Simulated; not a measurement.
# SrZrO3 (P4mm): G0W0 under other settings

Aim: change settings of a G0W0 run on SrZrO3 (P4mm) and see what moves.

Method: G0W0 on LDA, plane waves, PAW; PAW set soft_1.

## 1. The starting structure

Symmetry: P4mm, No. 99, tetragonal system. The conventional cell has a = 4.177 Å, b = 4.177 Å, c = 4.275 Å, α = 90.00°, β = 90.00°, γ = 90.00°. Sr has 12 O at 2.68 to 3.34 Å nearest. Nearest to Zr lie 6 O at 2.03 to 2.25 Å. O has 2 Zr at 2.03 to 2.25 Å and 4 Sr at 2.97 Å nearest. Nearest to O lie 2 Zr at 2.10 Å and 4 Sr at 2.68 to 3.34 Å. Farther neighbours and most contacts between anions are not listed.

Structure file:

```cif
data_structure
_symmetry_space_group_name_H-M 'P4mm'
_symmetry_Int_Tables_number 99
_cell_length_a 4.1769
_cell_length_b 4.1769
_cell_length_c 4.2750
_cell_angle_alpha 90.000
_cell_angle_beta 90.000
_cell_angle_gamma 90.000
_cell_volume 74.58
loop_
_atom_site_label
_atom_site_type_symbol
_atom_site_symmetry_multiplicity
_atom_site_Wyckoff_symbol
_atom_site_fract_x
_atom_site_fract_y
_atom_site_fract_z
_atom_site_occupancy
Sr1 Sr 1 b 0.50000 0.50000 0.55898 1
Zr1 Zr 1 a 0.00000 0.00000 0.00460 1
O1 O 1 a 0.00000 0.00000 0.47900 1
O2 O 2 c 0.50000 0.00000 0.95071 1
```

The cell and positions are those that the Materials Project relaxed with its own functionals (PBE, PBE+U or r2SCAN), kept fixed.

## 2. The base run: 4×4×4 mesh, 97 empty bands, screening to 69 eV, PAW set soft_1 files

G0W0 replaces the xc potential by the self-energy, built once from these orbitals. Only a window of levels is corrected, while the sums run over the empty bands that the input names. This step takes PAW set soft_1 files.

The input, input.yaml:

```yaml
crystal:
  lattice:
    - [4.176861, 0.0, 0.0]
    - [0.0, 4.176861, 0.0]
    - [0.0, 0.0, 4.274988]
  atoms:
    - { symbol: Sr, position: [0.5, 0.5, 0.558984] }
    - { symbol: Zr, position: [0.0, 0.0, 0.004599] }
    - { symbol: O, position: [0.0, 0.0, 0.479002] }
    - { symbol: O, position: [0.5, 0.0, 0.950708] }
    - { symbol: O, position: [0.0, 0.5, 0.950708] }
kpoints:
  mp_grid: { grid: [4, 4, 4] }
hamiltonian:
  xc: lda
  pseudopotentials: { kind: paw, paw: { folder: soft_1 }, xc_functional: pbe }
scf:
  occupations: { method: fixed }
gw:
  n_empty_bands: 97
  ecut_chi: 69
  qp_bands: [v2, c2]
  qp_kpoints: band_edges
  screening: { model: contour_deformation }
```

The run is started by

```console
$ dft run input.yaml --threads 3 --pin off --max-ram 92160MiB --backend cuda --events-out ev --progress --plain --runs-dir out --devices 1 --max-vram 13GiB
```

Numbers of over 12 decimals in the logs are rounded to 6 here.

Log:

```text
GPUs: using 1 of 1 available (devices: 1).
Engine: dft, x86_64-unknown-linux-gnu
Pseudopotentials: kind: paw
Pseudopotential: Sr, paw, valence charge 10, recommended cutoff 420 eV (normal), soft_1/Sr.paw
Pseudopotential: Zr, paw, valence charge 12, recommended cutoff 420 eV (normal), soft_1/Zr.paw
Pseudopotential: O, paw, valence charge 6, recommended cutoff 420 eV (normal), soft_1/O.paw
Functional definition: SPW92
  exchange = slater_x
  correlation = pw_c
device memory: the entry about to start is reckoned to put 0.7 GiB on a device that reports 34.5 GiB free (of which the cap on the GPU budget leaves the run 13.0 GiB)
GPU FFT provider: cuFFT
GPU libraries: cuBLAS 13.8.2, cuFFT 12.4.0, cuSOLVER 12.3.4
Crystal: 5 atoms, lattice volume = 74.582 Å³
Basis set: ecut = 420 eV, 1407 PW (Γ)
Bands: 25, of which v1, the nominal top of the filled ones, is band 20 counted from 1 (19 counted from 0)
Symmetry: 8 space group operations
Space group: P4mm (ITA 99), of the structure as read, at distance tolerance 4.2e-5 Å
k-points: 18 of 64 (time reversal used)
Non-local potential: Sr, projectors of the file, l = 0: 3, l = 1: 2, l = 2: 2
Non-local potential: Zr, projectors of the file, l = 0: 3, l = 1: 2, l = 2: 2, l = 3: 1
Non-local potential: O, projectors of the file, l = 0: 2, l = 1: 2, l = 2: 1
PAW form: soft (Blöchl's): semilocal exchange-correlation on the pseudo side does not see the compensation charge
PAW frozen core: Sr, regenerated for the run's functional, and the local potential with it (the file was generated under x = pbe(κ = 0.804, μ = 0.219515), c = pbe(β = 0.066725))
PAW frozen core: Zr, regenerated for the run's functional, and the local potential with it (the file was generated under x = pbe(κ = 0.804, μ = 0.219515), c = pbe(β = 0.066725))
PAW frozen core: O, regenerated for the run's functional, and the local potential with it (the file was generated under x = pbe(κ = 0.804, μ = 0.219515), c = pbe(β = 0.066725))
PAW one-centre angular grid: Sr, 110 points (default); XC on 64 Gauss nodes
PAW one-centre angular grid: Zr, 590 points (default); XC on 64 Gauss nodes
PAW one-centre angular grid: O, 110 points (default); XC on 64 Gauss nodes
Initial density: superposition of atomic densities (chi_scale 0.1, normalization cell, long waves kept (reshape's long-wave potential 0.00 eV rms))
Initial wavefunctions: pseudopotential atomic-orbital guess
GPU buffer pool allocated for 27000 grid points (all kernels)
GPU transforms: local potential and band sums: pruned to the plane-wave sphere, on 27×27×30
Functional: x = slater, c = lda
SCF iter   1: F=—  HF=-9197.164175 eV  |F-HF|=—  |Δ(HF+E_count)|=         —  Δρ=5.83e-2  dr2=1.92e0  ethr=3.10e-3  ⟨swp⟩=5.4  Hψ=2167  notcnv=0  defer=35
[...]
E_kinetic    = 1049.314264
  E_local      = -2375.523436  (includes V_loc(G=0)·N_el)
  E_nonlocal   = 475.101919
  E_hartree    = 763.635867
  E_xc         = -539.511101
  E_vxc        = -611.109903  (∫ρ·V_xc dr)
  E_paw        = -5904.920637  (= ΣΔE_a)
  E_vpaw       = -273.097783  (= ΣTr[D̂ρ^β])
  E_aug_tail   = 0.002313  (compensation charges beyond the density's cutoff)
  E_ewald      = -2665.752204
  E_core_change = 0.955299  (= ΣΔE_core)
  E_smearing   = -0.000000  (= −TS)
  E_closure    = 0.000000  (closes the sum)
  Σ components = -9196.697716   (vs F -9196.697716, Δ=0.00e0)
--- Band table (eV; the first three rows and the last of 18) ---
  k-point 0: bands = [... 16 lower, 6.9719, 7.4424, 7.4424, 7.6166, 11.2023, 11.7886, 11.7886, 12.0404, ... 1 higher]
  k-point 1: bands = [... 16 lower, 6.5710, 6.5710, 7.5332, 7.5332, 11.3523, 12.6859, 12.6859, 13.1117, ... 1 higher]
  k-point 2: bands = [... 16 lower, 6.3121, 6.3304, 7.5597, 7.5597, 11.5248, 13.7024, 13.7024, 14.4292, ... 1 higher]
  k-point 17: bands = [... 16 lower, 4.8700, 7.8374, 7.9710, 7.9710, 14.0868, 14.0868, 14.2671, 14.2979, ... 1 higher]
--- G₀W₀: contour deformation, 6 samples at zero and on the imaginary axis and 2 off it, 64 q-points, 97 empty bands' worth ---
  eigenvalues of the whole cell's RPA ε∞ on this k-mesh (on a slab, of 1 + 4πα/V) = 4.4448, 4.4475, 4.4475; static W/v taken at q = 0 is 0.224891
  gw.qp_kpoints: band_edges: 15 of 18 stored k-points solved, in 1 pass; an edge of the gap read off the rows below is read off those points alone
    valence top: of the k-points left out ik 9 came nearest to being solved in a further pass, in band 20 (counted from 1, as in the quasiparticle table): it holds the edge there only if its correction is more favourable than any solved in that band by at least 0.489 eV; those differ by 0.086 eV
    conduction bottom: of the k-points left out ik 4 came nearest to being solved in a further pass, in band 21 (counted from 1, as in the quasiparticle table): it holds the edge there only if its correction is more favourable than any solved in that band by at least 1.132 eV; those differ by 0.246 eV
    ik  band        ε_KS         Σx   Σc(E_QP)       V_xc       Z   E_QP_lin       E_QP  E_QP is
     0    19      7.4424   -25.7053     4.6531   -20.8597  0.7540     7.2493     7.2498  root
     0    20      7.6166   -26.4778     4.8492   -21.4309  0.7541     7.4183     7.4188  root
     0    21     11.2023    -9.5170    -4.6310   -15.6753  0.8118    12.7558    12.7296  root
     0    22     11.7886   -10.3540    -4.4479   -16.3463  0.8057    13.3604    13.3329  root
     1    19      7.5332   -26.1569     4.7777   -21.1787  0.7540     7.3322     7.3327  root
     1    20      7.5332   -26.1569     4.7777   -21.1787  0.7540     7.3322     7.3327  root
     1    21     11.3523    -9.7105    -4.7071   -15.9690  0.8095    12.9317    12.9036  root
     1    22     12.6859   -11.2853    -4.6021   -17.5311  0.7927    14.3662    14.3296  root
[...]
17    19      7.9710   -25.3463     4.6499   -20.4852  0.7488     7.7592     7.7598  root
    17    20      7.9710   -25.3463     4.6499   -20.4852  0.7488     7.7592     7.7598  root
    17    21     14.0868    -8.1417    -4.3787   -14.0400  0.8135    15.6362    15.6064  root
    17    22     14.0868    -8.1417    -4.3787   -14.0400  0.8135    15.6362    15.6064  root
[key lines of the parts left out:]
SCF converged after 8 iterations
Free energy (F): -9196.697716 eV
Fermi energy:    7.982274 eV
```

It took 18 s on 1 × NVIDIA H100 80GB HBM3 (shared by 6 runs) with 3 threads of AMD EPYC 7R13 (Zen 3), shared host; peak memory 1.1 GiB; 22 s of CPU time.

Numbers from this step:

```
bands summed                                 : 117
RPA ε∞ on this mesh (eigenvalues)            : 4.445, 4.447, 4.447
plane waves in the screening matrix          : 93
q-points in the mesh                         : 64
G0W0 gap on the mesh                         : 4.958 eV
k of the valence top                         : 0, -0.5, -0.5
k of the conduction bottom                   : 0, 0, 0
starting gap on the mesh                     : 3.220 eV
Z at the valence top                         : 0.7489
Z at the conduction bottom                   : 0.8118
least direct G0W0 gap on the computed points : 5.311 eV
```

The gap on the mesh goes from 3.22 eV to 4.96 eV, a correction of +1.74 eV. Between the two edge states, bare exchange in place of the xc potential would open the gap by 11.02 eV, and correlation takes back 9.28 eV.

## 3. Variant: static remainder

This step: G0W0 on LDA, plane waves, norm-conserving pseudopotentials.

input.yaml, the sections that differ from step 2:

```yaml
hamiltonian:
  xc: lda
  pseudopotentials: { kind: nc }
gw:
  n_empty_bands: 78
  ecut_chi: 100
  qp_bands: [v2, c2]
  qp_kpoints: band_edges
  screening: { model: contour_deformation }
  static_remainder: true
# crystal, kpoints, scf: as in step 2
```

Log:

```text
Warning: gw takes pair_densities: pseudo, which can misplace gaps by tens of per cent, since gw.static_remainder lacks the terms of the atoms
GPUs: using 1 of 1 available (devices: 1).
[...]
GPU FFT provider: cuFFT
GPU libraries: cuBLAS 13.8.2, cuFFT 12.4.0, cuSOLVER 12.3.4
Crystal: 5 atoms, lattice volume = 74.582 Å³
Basis set: ecut = 1142.878222 eV, 6587 PW (Γ)
Bands: 25, of which v1, the nominal top of the filled ones, is band 20 counted from 1 (19 counted from 0)
Symmetry: 8 space group operations
[...]
k-points: 18 of 64 (time reversal used)
[...]
GPU buffer pool allocated for 110592 grid points (all kernels)
[...]
SCF iter   1: F=—  HF=-3670.058916 eV  |F-HF|=—  |Δ(HF+E_count)|=         —  Δρ=5.20e-2  dr2=1.55e0  ethr=3.10e-3  ⟨swp⟩=5.4  Hψ=2058  notcnv=0  defer=35
[...]
SCF iter   9: F=-3669.454299 eV  HF=-3669.454299 eV  |F-HF|=4.37e-10  |Δ(HF+E_count)|=   1.74e-8  Δρ=2.62e-6  dr2=5.44e-9  ethr=2.50e-10  ⟨swp⟩=11.0  Hψ=2356  notcnv=0
SCF 1 converged in 9 iterations: F = -3669.454299 eV  dr2 = 5.44e-9
[...]
NSCF: frozen V_eff on 18 k-points, pencils in batches of 32, up to order 100
[...]
NSCF: frozen V_eff on 18 k-points
G₀W₀ screening: q 1/18
[... further progress lines ...]
SCF converged after 9 iterations
Free energy (F): -3669.454299 eV
[...]
Internal energy: -3669.454299 eV  (E = F + TS)
E sigma→0 (E₀):  -3669.454299 eV
Fermi energy:    8.069042 eV
[...]
--- Band table (eV; the first three rows and the last of 18) ---
  k-point 0: bands = [... 16 lower, 7.0620, 7.5269, 7.5269, 7.7000, 11.2878, 11.8742, 11.8742, 12.1459, ... 1 higher]
  k-point 1: bands = [... 16 lower, 6.6617, 6.6617, 7.6164, 7.6164, 11.4375, 12.7720, 12.7720, 13.2137, ... 1 higher]
  k-point 2: bands = [... 16 lower, 6.4029, 6.4236, 7.6419, 7.6419, 11.6096, 13.7872, 13.7872, 14.5232, ... 1 higher]
  k-point 17: bands = [... 16 lower, 4.9631, 7.9232, 8.0575, 8.0575, 14.1855, 14.1855, 14.3696, 14.3874, ... 1 higher]
[...]
static-remainder magnitude (band-truncation diagnostic): 1.2967 eV
  bands read: the sum over 98 bands ends inside a degenerate multiplet in 1 slot, whose members it reads at an even weight; the widest, k=1: bands 98 to 99 (counted from 1) at 1/2 each
[...]
0    19      7.5269   -24.6962     4.3023   -19.5198  0.7522     6.6417     6.6529  root
     0    20      7.7000   -25.3732     4.4748   -19.9837  0.7528     6.7733     6.7854  root
     0    21     11.2878    -7.8388    -4.8251   -13.7470  0.8117    12.3835    12.3709  root
     0    22     11.8742    -8.6420    -4.6709   -14.3630  0.8053    12.9364    12.9243  root
     1    19      7.6164   -25.0799     4.4171   -19.7611  0.7522     6.7028     6.7147  root
     1    20      7.6164   -25.0799     4.4171   -19.7611  0.7522     6.7028     6.7147  root
     1    21     11.4375    -7.9654    -4.9074   -13.9629  0.8093    12.5409    12.5277  root
     1    22     12.7720    -9.4377    -4.8556   -15.3697  0.7917    13.8630    13.8483  root
[...]
17    19      8.0575   -24.5390     4.3403   -19.3508  0.7457     7.1991     7.2096  root
    17    20      8.0575   -24.5390     4.3403   -19.3508  0.7457     7.1991     7.2096  root
    17    21     14.1855    -6.9171    -4.5725   -12.6154  0.8125    15.3269    15.3113  root
    17    22     14.1855    -6.9171    -4.5725   -12.6154  0.8125    15.3269    15.3113  root
```

Elapsed: 19 s, on 1 × NVIDIA H100 80GB HBM3 (shared by 6 runs) with 3 threads; peak memory 1.3 GiB; 24 s of CPU time.

Against the base:

| setting | base | variant |
| --- | --- | --- |
| files | PAW set soft_1 | norm-conserving |
| empty bands | 97 | 78 |
| screening cutoff (eV) | 69 | 100 |
| static remainder | - | true |

| quantity | variant | base |
| --- | --- | --- |
| starting gap on the mesh | 3.219 | 3.220 |
| G0W0 gap on the mesh | 5.152 | 4.958 |
| least direct G0W0 gap on the computed points | 5.586 | 5.311 |
| Z at the valence top | 0.746 | 0.749 |
| Z at the conduction bottom | 0.812 | 0.812 |

## 4. Summary of results

```yaml
base: 4.96 eV, 18 s
static_remainder: 5.15 eV, 19 s
```

Static remainder: the gap moves by +0.19 eV (the plane-wave cutoff goes from 420 to 1142.88 eV); such settings are too crude to quote. The variant differs from the base in files, empty bands, screening cutoff and static remainder together, so the change can't be laid to one of them. This option needs pseudo pair densities, which the log warns can misplace gaps. All runs here use a coarse mesh and modest cutoffs; they test settings and are not final values. The 4×4×4 mesh is coarse for this cell (its supercell is 17 Å along the shortest edge). The RPA ε∞ on it, from the LDA start, is 4.44 and 4.45; such meshes misread the long-range screening, most where the gap is narrow. The many-body steps are scalar-relativistic: spin-orbit coupling is not in them.

[Paths, hosts, dates, memory and timing lines, banners, echoed tables and standing remarks are left out of the program output.]

[Logs are printed without paths, hosts, clocks, repeated set-up lines and the standing remarks that a program may print on its own settings, such as how far it seeks lower states.]

[Runs of the session that timed out or met a known fault of the program may be left out.]

[Cells called generated may have been cut or substituted from an entry of the Crystallography Open Database or the Materials Project.]

[Hosts, paths, dates, database ids (printed as entryN), source tags and the programs' standing remarks are cut or masked in the printed files.]
